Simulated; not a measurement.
## CrAgS2: which magnetic order is lowest

Does CrAgS2 prefer parallel or opposed moments?

Main program and level: unnamed code; PBE with U = 3.5 eV on Cr d; plane-wave spin-polarised DFT, collinear, default PAW files, self-consistent single point.

The database entry behind the starting cell differs from later determinations by our own check (c about 0.3 % short), so it need not match the best structure at ambient conditions.

In doubt: couplings from runs with rigid moments are approximate, which bears on exchange couplings and what follows from them.

### Step 1. Set-up

It takes space group R3m (No. 160, trigonal). Conventional cell: a = 3.497 Å, b = 3.497 Å, c = 20.481 Å, α = 90.00°, β = 90.00°, γ = 120.00°. Nearest to Cr lie 6 S at 2.39 to 2.45 Å. Nearest to Ag lie 4 S at 2.36 to 2.71 Å. Nearest to S lie 1 Ag at 2.36 Å and 3 Cr at 2.39 Å. S has 3 Cr at 2.45 Å and 3 Ag at 2.71 Å nearest. Farther neighbours and most contacts between anions are not listed.

### Step 2. Start 1: ferro +

The density is converged from the given moments; the state reached depends on that start.

All moments start parallel, the simplest order.

input.yaml reads:

```yaml
crystal:
  lattice:
    - [1.7487, 1.0096124157, 6.827]
    - [-1.7487, 1.0096124157, 6.827]
    - [0.0, -2.0192248315, 6.827]
  atoms:
    - { symbol: Cr, position: [0.0, 0.0, 0.0], spin: 3.0 }
    - { symbol: Ag, position: [0.156, 0.156, 0.156] }
    - { symbol: S, position: [0.2713, 0.2713, 0.2713] }
    - { symbol: S, position: [0.7341, 0.7341, 0.7341] }
magnetization:
  spin_polarized: true
kpoints:
  mp_grid: { grid: [10, 10, 10] }
hamiltonian:
  xc: pbe
  hubbard: { sites: [{ species: Cr, l: d, u_eff: 3.5 }] }
scf:
  occupations: { method: fermi_dirac, width: 0.02 }
checkpoint:
  write: ground.run
  compress: false
  write_wavefunctions: false
  write_every: 100000
```

Launch:

```sh
dft run input.yaml --threads 2 --pin off --max-ram 5120MiB --backend cpu --events-out ev --progress --plain --runs-dir out
```

Numbers of over 12 decimals in the logs are rounded to 6 here.

What it wrote:

```text
basis.fft_grid_basis auto: the FFT boxes are laid along the combinations [[1, 0, -1], [0, 1, -1], [0, 0, 1]] of the cell's own vectors, 3.497, 3.497 and 7.119 Å long. The dense box has 24×24×48 points. Along the cell's own vectors, as sized, it would have 48×48×48, 4.00 times as many. Of the 6 symmetry operations that the crystal satisfies within crystal.symmetry.tolerance (time reversal apart; of a slab, those that  [...]
Cr: projections on atomic orbitals take those of the free atom [Ne] 3s2 3p6 3d5 4s1, of charge +0.00 (hamiltonian.pseudopotentials.projection_atoms); the dataset's partial waves leave at most 7.0e-7 of an orbital's norm unspanned inside its sphere
Ag: projections on atomic orbitals take those of the free atom [Ar 3d10] 4s2 4p6 4d10 5s1, of charge +0.00 (hamiltonian.pseudopotentials.projection_atoms); the dataset's partial waves leave at most 1.2e-5 of an orbital's norm unspanned inside its sphere
S: projections on atomic orbitals take those of the free atom [Ne] 3s2 3p4, of charge +0.00 (hamiltonian.pseudopotentials.projection_atoms); the dataset's partial waves leave at most 1.6e-7 of an orbital's norm unspanned inside its sphere
Engine: dft, aarch64-unknown-linux-gnu
Pseudopotentials: kind: paw
Pseudopotential: Cr, paw, valence charge 14, recommended cutoff 420 eV (normal), Cr.paw
Pseudopotential: Ag, paw, valence charge 19, recommended cutoff 420 eV (normal), Ag.paw
Pseudopotential: S, paw, valence charge 6, recommended cutoff 420 eV (normal), S.paw
Functional definition: PBE
  parameter kappa = 0.804
  parameter beta = 0.066725
  exchange = pbe_x(kappa = kappa, mu = beta*pi^2/3)
  correlation = pbe_c(beta = beta)
Crystal: 4 atoms, lattice volume = 72.319 Å³
Basis set: ecut = 420 eV, 1415 PW (Γ), FFT grids on a1−a3, a2−a3, a3
Bands: 29, of which v1, the nominal top of the filled ones, is band 23 counted from 1 (22 counted from 0)
Symmetry: 6 space group operations
Space group: R3m (ITA 160), of the structure as read, at distance tolerance 4.2e-5 Å
Magnetic group: BNS 160.65 (UNI 1295), of the structure as read, at distance tolerance 4.2e-5 Å
k-points: 116 of 1000 (time reversal used)
Non-local potential: Cr, projectors of the file, l = 0: 3, l = 1: 2, l = 2: 3, l = 3: 1
Non-local potential: Ag, projectors of the file, l = 0: 3, l = 1: 2, l = 2: 2, l = 3: 1
Non-local potential: S, projectors of the file, l = 0: 2, l = 1: 2, l = 2: 2
PAW form: soft (Blöchl's): semilocal exchange-correlation on the pseudo side does not see the compensation charge
PAW one-centre angular grid: Cr, 590 points (default); XC on 64 Gauss nodes
PAW one-centre angular grid: Ag, 590 points (default); XC on 64 Gauss nodes
PAW one-centre angular grid: S, 110 points (default); XC on 64 Gauss nodes
Initial density: superposition of atomic densities (chi_scale 0.1, normalization cell, long waves kept (reshape's long-wave potential 0.20 eV rms))
Starting moments: Σ|m| = 3 μB on 1 of 4 sites
Initial wavefunctions: pseudopotential atomic-orbital guess
Functional: x = pbe(κ = 0.804, μ = 0.219515), c = pbe(β = 0.066725)
SCF iter   1: F=—  HF=-12772.915995 eV  |F-HF|=—  |Δ(HF+E_count)|=         —  Δρ=5.72e-2 (↑5.72e-2 ↓3.26e-2)  dr2=1.51e1  dr2_m=3.70e-1  M=3.038 μB ∫|m|=4.159 μB  β_m=1.00  ethr=3.10e-3  ⟨swp⟩=5.9  Hψ=27386  notcnv=0
preconditioner: auto → Kerker (q_TF=auto, 2.521 Å⁻¹)  [metal: Δε(μ)=0.016 eV  Ē_g=7.902 eV  σ=0.020 eV  W_gap=0.19  n_scr=22 (ndim 8)  ℏωp=23.5 eV  f_vac=0.000  D(μ)=1.18/eV (n_scr^D=2)]
spin=Collinear: Kerker preconditioning applied to the charge; magnetization (m = ρ↑ − ρ↓) channel mixes plain (no charge-response kernel on spin).
SCF iter   2: F=—  HF=-12772.374893 eV  |F-HF|=—  |Δ(HF+E_count)|=   5.41e-1  Δρ=2.35e-2 (↑2.35e-2 ↓1.83e-2)  dr2=2.96e0  dr2_m=8.55e-2  M=3.000 μB ∫|m|=3.995 μB  β_m=0.30  ethr=3.10e-3  ⟨swp⟩=2.9  Hψ=13821  notcnv=0  defer=238
preconditioner: auto → Resta (q_TF=auto, 2.521 Å⁻¹)  ε∞=8.6  [insulator: Δε(μ)=0.424 eV  Ē_g=8.504 eV  σ=0.020 eV  W_gap=1.00  n_scr=22 (ndim 8)  ℏωp=23.5 eV  f_vac=0.000  D(μ)=0.00/eV (n_scr^D=0)  ε∞_Penn≈8.6]
spin=Collinear: Resta preconditioning applied to the charge; magnetization (m = ρ↑ − ρ↓) channel mixes plain (no charge-response kernel on spin).
SCF iter   3: F=—  HF=-12772.261602 eV  |F-HF|=—  |Δ(HF+E_count)|=   1.13e-1  Δρ=1.45e-2 (↑1.45e-2 ↓1.24e-2)  dr2=1.44e0  dr2_m=3.95e-2  M=3.000 μB ∫|m|=4.003 μB  β_m=0.30  ethr=3.10e-3  ⟨swp⟩=2.1  Hψ=9691  notcnv=0  defer=272
SCF iter   4: F=—  HF=-12772.117788 eV  |F-HF|=—  |Δ(HF+E_count)|=   1.44e-1  Δρ=7.71e-3 (↑7.71e-3 ↓6.49e-3)  dr2=1.47e-1  dr2_m=2.10e-2  M=3.000 μB ∫|m|=3.989 μB  β_m=0.30  ethr=3.10e-3  ⟨swp⟩=2.3  Hψ=9928  notcnv=0  defer=286
SCF iter   5: F=—  HF=-12772.168526 eV  |F-HF|=—  |Δ(HF+E_count)|=   5.07e-2  Δρ=8.40e-3 (↑8.40e-3 ↓4.38e-3)  dr2=4.28e-2  dr2_m=2.17e-2  M=3.000 μB ∫|m|=3.914 μB  β_m=0.30  ethr=3.26e-4  ⟨swp⟩=2.5  Hψ=9833  notcnv=0  defer=279
SCF iter   6: F=—  HF=-12772.210982 eV  |F-HF|=—  |Δ(HF+E_count)|=   4.25e-2  Δρ=5.18e-3 (↑5.18e-3 ↓3.67e-3)  dr2=1.41e-2  dr2_m=1.11e-2  M=3.000 μB ∫|m|=3.903 μB  β_m=0.30  ethr=9.52e-5  ⟨swp⟩=2.0  Hψ=8618  notcnv=0  defer=279
SCF iter   7: F=—  HF=-12772.235804 eV  |F-HF|=—  |Δ(HF+E_count)|=   2.48e-2  Δρ=3.64e-3 (↑2.23e-3 ↓3.64e-3)  dr2=4.31e-3  dr2_m=5.00e-3  M=3.000 μB ∫|m|=3.898 μB  β_m=0.30  ethr=3.14e-5  ⟨swp⟩=2.6  Hψ=10957  notcnv=0  defer=279
SCF iter   8: F=—  HF=-12772.250275 eV  |F-HF|=—  |Δ(HF+E_count)|=   1.45e-2  Δρ=3.84e-3 (↑3.84e-3 ↓2.25e-3)  dr2=4.68e-3  dr2_m=5.77e-3  M=3.000 μB ∫|m|=3.861 μB  β_m=0.30  ethr=9.58e-6  ⟨swp⟩=2.0  Hψ=12320  notcnv=0  defer=276
SCF iter   9: F=—  HF=-12772.258943 eV  |F-HF|=—  |Δ(HF+E_count)|=   8.67e-3  Δρ=2.55e-3 (↑2.55e-3 ↓1.89e-3)  dr2=7.87e-4  dr2_m=3.24e-3  M=3.000 μB ∫|m|=3.850 μB  β_m=0.30  ethr=9.58e-6  ⟨swp⟩=2.4  Hψ=11338  notcnv=0  defer=276
SCF iter  10: F=—  HF=-12772.264253 eV  |F-HF|=—  |Δ(HF+E_count)|=   5.31e-3  Δρ=2.40e-3 (↑2.40e-3 ↓1.49e-3)  dr2=1.03e-3  dr2_m=2.48e-3  M=3.000 μB ∫|m|=3.833 μB  β_m=0.30  ethr=1.75e-6  ⟨swp⟩=2.4  Hψ=9233  notcnv=0  defer=276
[...]
spin-set hold released at iteration 13 (site moments contracting): the magnetisation degrees of freedom join the quasi-Newton model from the next iteration; the mixer history was flushed
[...]
SCF iter  15: F=—  HF=-12772.273497 eV  |F-HF|=—  |Δ(HF+E_count)|=   1.85e-3  Δρ=8.19e-4 (↑8.19e-4 ↓2.82e-4)  dr2=2.88e-4  dr2_m=1.98e-4  M=3.000 μB ∫|m|=3.754 μB  β_m=0.63  ethr=2.64e-7  ⟨swp⟩=2.1  Hψ=12129  notcnv=0  defer=276
SCF iter  16: F=—  HF=-12772.273710 eV  |F-HF|=—  |Δ(HF+E_count)|=   2.13e-4  Δρ=1.86e-4 (↑1.18e-4 ↓1.86e-4)  dr2=3.70e-5  dr2_m=8.05e-6  M=3.000 μB ∫|m|=3.735 μB  β_m=0.78  ethr=2.64e-7  ⟨swp⟩=2.0  Hψ=12515  notcnv=0  defer=276
SCF iter  17: F=—  HF=-12772.273738 eV  |F-HF|=—  |Δ(HF+E_count)|=   2.78e-5  Δρ=5.14e-5 (↑4.62e-5 ↓5.14e-5)  dr2=6.76e-6  dr2_m=4.48e-7  M=3.000 μB ∫|m|=3.732 μB  β_m=0.89  ethr=8.23e-8  ⟨swp⟩=2.3  Hψ=10293  notcnv=0  defer=276
iter 18 met the thresholds in force, and the SCF goes on: an eigenvalue changes by 0.64 meV, over its tolerance of 0.50 meV (output.eigenvalues, Limitations)
SCF iter  18: F=-12772.273738 eV  HF=-12772.273738 eV  |F-HF|=1.33e-8  |Δ(HF+E_count)|=   4.21e-7  Δρ=5.14e-6 (↑5.13e-6 ↓5.14e-6)  dr2=1.87e-8  dr2_m=1.45e-8  M=3.000 μB ∫|m|=3.731 μB  β_m=0.95  ethr=2.22e-10  ⟨swp⟩=2.0  Hψ=20076  notcnv=0
iter 19 met the thresholds in force, and the SCF goes on: an eigenvalue changes by 0.67 meV, over its tolerance of 0.50 meV (output.eigenvalues, Limitations)
SCF iter  19: F=-12772.273738 eV  HF=-12772.273738 eV  |F-HF|=1.79e-8  |Δ(HF+E_count)|=   3.99e-8  Δρ=3.59e-6 (↑3.59e-6 ↓2.24e-6)  dr2=2.13e-8  dr2_m=9.70e-10  M=3.000 μB ∫|m|=3.731 μB  β_m=1.00  ethr=4.16e-11  ⟨swp⟩=1.0  Hψ=19012  notcnv=0
Mixer restart at iter 19: flushing history
SCF iter  20: F=-12772.273738 eV  HF=-12772.273738 eV  |F-HF|=4.71e-7  |Δ(HF+E_count)|=   7.04e-8  Δρ=1.42e-5 (↑1.42e-5 ↓7.16e-6)  dr2=4.93e-7  dr2_m=1.06e-8  M=3.000 μB ∫|m|=3.731 μB  β_m=1.00  ethr=4.16e-11  ⟨swp⟩=2.2  Hψ=11715  notcnv=0  defer=279  κ⁻¹=1.0e0(r=1)
SCF iter  21: F=-12772.273738 eV  HF=-12772.273738 eV  |F-HF|=1.30e-8  |Δ(HF+E_count)|=   6.97e-8  Δρ=1.98e-6 (↑1.98e-6 ↓1.42e-6)  dr2=1.44e-8  dr2_m=2.13e-10  M=3.000 μB ∫|m|=3.731 μB  ethr=4.16e-11  ⟨swp⟩=1.0  Hψ=19153  notcnv=0
SCF 1 converged in 21 iterations: F = -12772.273738 eV  dr2 = 1.44e-8
  greatest PAW one-centre occupation: 1.000 electrons in one spin orbital (limit 2), on the Ag atom at site 1 (counted from 0), in its partial waves of l = 0
SCF converged after 21 iterations
an eigenvalue changed by more than its tolerance at an iteration that met the thresholds in force, so the SCF went on 2 times, its first undamped step at iteration 19: the last check found none over its tolerance
Magnetization: 3.0000 μB (24.0000 up, 21.0000 down)
Absolute magnetization: 3.7313 μB (∫|ρ↑−ρ↓|, with the PAW one-centre terms)
Spin contamination: 0.1609 ħ² per cell (⟨S²⟩ above its minimum at these occupations)
Per-site moments (μB) at R_I (Å): [(2.921658, 0.984091), (-0.020939, 0.97410196125), (-0.150875, 0.97410196125), (-0.113841, 1.009126)]
Free energy (F): -12772.273738 eV
Harris-Foulkes:  -12772.273738 eV  (|F-HF|=1.30e-8)
Internal energy: -12772.273738 eV  (E = F + TS)
E sigma→0 (E₀):  -12772.273738 eV
Fermi energy:    10.495771 eV
--- Per-component energies (eV) ---
  E_band       = -583.832575
  E_kinetic    = 1084.324651
  E_local      = -5024.029231  (includes V_loc(G=0)·N_el)
  E_nonlocal   = 220.390053
  E_hartree    = 2195.841063
  E_xc         = -517.798399
  E_vxc        = -586.564216  (∫ρ·V_xc dr)
  E_hubbard    = 1.915614  (on-site DFT+U / exact-exchange correction)
  E_vhub       = -4.396923  (the Hubbard potential's part of the band-sum identity)
  E_paw        = -6301.280122  (= ΣΔE_a)
  E_vpaw       = -665.246568  (= ΣTr[D̂ρ^β])
  E_aug_tail   = 0.000693  (compensation charges beyond the density's cutoff)
  E_ewald      = -4431.638060
  E_smearing   = -0.000000  (= −TS)
  E_closure    = 0.000000  (closes the sum)
  Σ components = -12772.273738   (vs F -12772.273738, Δ=0.00e0)
Occupation matrices written to <dir>
```

Elapsed: 88 s, on 2 threads of Arm Neoverse N1, shared host; peak memory 0.68 GiB.

Reading the cycles: dr2 is the Hartree energy of the density residual (eV), the measure of convergence; HF is the Harris–Foulkes estimate of the energy, which meets the free energy F at convergence.

Site moment by atom:

```tsv
atom	site moment (μB)
Cr1	2.92
Ag2	-0.02
S3	-0.15
S4	-0.11
```

The run ends ferromagnetic, with moments up to 2.92 μB.

### Step 3. Order 2, typed as antiferro q=(0,0,1/2) +−

Wavevectors q are in fractions of the reciprocal vectors of the first cell as typed.

Now an order with opposed moments, at the same cutoff and smearing.

The shells start from the occupation matrices of the lowest run so far, in the hope that the orders share one orbital state.

The cell is doubled to 8 atoms to hold this order.

input.yaml reads:

```yaml
crystal:
  lattice:
    - [1.7487, 1.0096124157, 6.827]
    - [-1.7487, 1.0096124157, 6.827]
    - [0.0, -4.038449663, 13.654]
  atoms:
    - { symbol: Cr, position: [0.0, 0.0, 0.0], spin: 3.0 }
    - { symbol: Cr, position: [0.0, 0.0, 0.5], spin: -3.0 }
    - { symbol: Ag, position: [0.156, 0.156, 0.078] }
    - { symbol: Ag, position: [0.156, 0.156, 0.578] }
    - { symbol: S, position: [0.2713, 0.2713, 0.13565] }
    - { symbol: S, position: [0.2713, 0.2713, 0.63565] }
    - { symbol: S, position: [0.7341, 0.7341, 0.36705] }
    - { symbol: S, position: [0.7341, 0.7341, 0.86705] }
magnetization:
  spin_polarized: true
kpoints:
  mp_grid: { grid: [10, 10, 5] }
hamiltonian:
  xc: pbe
  hubbard:
    occupation_matrices:
      a0_more:
        matrix:
          - [0.9873, 0.0, 0.0, 0.0, 0.0]
          - [0.0, 0.6646, 0.0, 0.0, 0.2144]
          - [0.0, 0.0, 0.6646, 0.2144, 0.0]
          - [0.0, 0.0, 0.2144, 0.8433, 0.0]
          - [0.0, 0.2144, 0.0, 0.0, 0.8433]
      a0_less:
        matrix:
          - [0.0588, 0.0, 0.0, 0.0, 0.0]
          - [0.0, 0.1934, 0.0, 0.0, -0.0901]
          - [0.0, 0.0, 0.1934, -0.0901, 0.0]
          - [0.0, 0.0, -0.0901, 0.1265, 0.0]
          - [0.0, -0.0901, 0.0, 0.0, 0.1265]
    sites:
      - { site: 0, l: d, u_eff: 3.5, starting_ns: [{ spin: up, occupation_matrix: a0_more }, { spin: down, occupation_matrix: a0_less }] }
      - { site: 1, l: d, u_eff: 3.5, starting_ns: [{ spin: up, occupation_matrix: a0_less }, { spin: down, occupation_matrix: a0_more }] }
scf:
  occupations: { method: fermi_dirac, width: 0.02 }
  lower_state_search: "off"
checkpoint:
  write: ground.run
  compress: false
  write_wavefunctions: false
  write_every: 100000
```

What it wrote:

```text
[...]
Crystal: 8 atoms, lattice volume = 144.638 Å³
Basis set: ecut = 420 eV, 2823 PW (Γ)
Bands: 58, of which v1, the nominal top of the filled ones, is band 45 counted from 1 (44 counted from 0)
Symmetry: 2 space group operations
[...]
k-points: 141 of 500 (time reversal used)
[...]
Starting moments: Σ|m| = 6 μB on 2 of 8 sites
Starting magnetic order: antiferromagnet; a translation exchanges its spin sublattices: spin-degenerate at every k-point
[...]
SCF iter   1: F=—  HF=-25546.067034 eV  |F-HF|=—  |Δ(HF+E_count)|=         —  Δρ=3.60e-2 (↑3.60e-2 ↓3.60e-2)  dr2=1.87e1  dr2_m=4.21e-1  M=0.000 μB ∫|m|=7.290 μB  β_m=1.00  ethr=3.10e-3  ⟨swp⟩=6.0  Hψ=30760  notcnv=0  defer=75
[...]
SCF iter  20: F=-25544.479912 eV  HF=-25544.479912 eV  |F-HF|=3.53e-10  |Δ(HF+E_count)|=   1.03e-8  Δρ=6.39e-7 (↑6.39e-7 ↓6.39e-7)  dr2=1.44e-9  dr2_m=1.76e-10  M=0.000 μB ∫|m|=7.154 μB  ethr=1.11e-10  ⟨swp⟩=2.0  Hψ=14805  notcnv=0
SCF 1 converged in 20 iterations: F = -25544.479912 eV  dr2 = 1.44e-9
[...]
SCF converged after 20 iterations
Magnetization: 0.0000 μB (45.0000 up, 45.0000 down)
Absolute magnetization: 7.1598 μB (∫|ρ↑−ρ↓|, with the PAW one-centre terms)
[...]
Per-site moments (μB) at R_I (Å): [(2.862819, 0.984091), (-2.862819, 0.984091), (0.000296393, 0.97410196125), (-0.000296393, 0.97410196125), (-0.045931, 0.97410196125), (0.045931, 0.97410196125), (0.034765, 1.009126), (-0.034765, 1.009126)]
Free energy (F): -25544.479912 eV
[...]
Internal energy: -25544.479912 eV  (E = F + TS)
E sigma→0 (E₀):  -25544.479912 eV
Fermi energy:    10.560589 eV
[...]
--- Specified on-site occupations, and those of the state reported ---
  electrons in the specified blocks: 9.4034 specified, 9.4002 found
  site 1 (l=d) ↓: largest change of an orbital's occupation 0.0297; electrons 4.0031 specified, 3.9731 found; spectral distance 0.0256
  site 0 (l=d) ↑: largest change of an orbital's occupation 0.0297; electrons 4.0031 specified, 3.9731 found; spectral distance 0.0256
[...]
Occupation matrices written to <dir>
```

It took 3.6 min on 2 threads; peak memory 1.8 GiB; 7.1 min of CPU time.

Site moment by atom:

```tsv
atom	site moment (μB)
Cr1	2.86
Cr2	-2.86
Ag3	0.00
Ag4	0.00
S5	-0.05
S6	0.05
S7	0.03
S8	-0.03
```

The run ends antiferromagnetic, with moments up to 2.86 μB, 8.45 meV an atom above the first run in free energy.

### Step 4. Energies of the orders

Lowest of the starts tried; no proof of the ground state. Ranking, by row:

```tsv
typed order	final state	order kept	energy over the lowest (meV an atom)	energy (meV a magnetic atom)	largest moment (μB)	net moment (μB a cell)	atoms
ferro +	ferromagnetic	yes	0	0	2.922	3	4
antiferro q=(0,0,1/2) +-	antiferromagnetic	yes	8.446	33.78	2.863	0	8
```

### Step 5. What came out

| Quantity | Value |
| --- | --- |
| lowest state found | ferromagnetic (typed ferro +) |
| largest site moment in that state | 2.92 μB |
| net moment a cell in that state | 3 μB |
| next state | antiferromagnetic, 33.8 meV a magnetic atom higher |

What this shows: Of the runs that finished, the ferromagnetic state from the start «ferro +» lies lowest, with moments up to 2.92 μB, 34 meV a magnetic atom below the next, an antiferromagnetic state. The moments on Cr change by no more than 3 % between the orders, so they keep their size. A coupling run on the lowest state with moments reads a negative rotation (-1.9 meV a cell at q = (-0.50, -0.50, -0.50) of its cell, a point of a coarse mesh), so another order, collinear or not, may lie lower; for orders in the ranking the self-consistent energies outweigh this reading.

To bear in mind: Only 2 distinct collinear end states were compared; further patterns, canted and longer-period orders are not in the ranking. The cell is a database entry; whether it is the phase that this substance takes at low temperature was not checked, so the results belong to this structure alone.

[Logs and program files are shortened in this print: banners, set-up blocks, solver, clock and traceback lines can be left out without a mark of their own.]

[Logs are printed without paths, hosts, clocks, repeated set-up lines and the standing remarks that a program may print on its own settings, such as how far it seeks lower states.]

[Hosts, paths, dates, database ids (printed as entryN), source tags and the programs' standing remarks are cut or masked in the printed files.]

[Where a cell is said to come from a database of computed structures, the database is the Materials Project.]
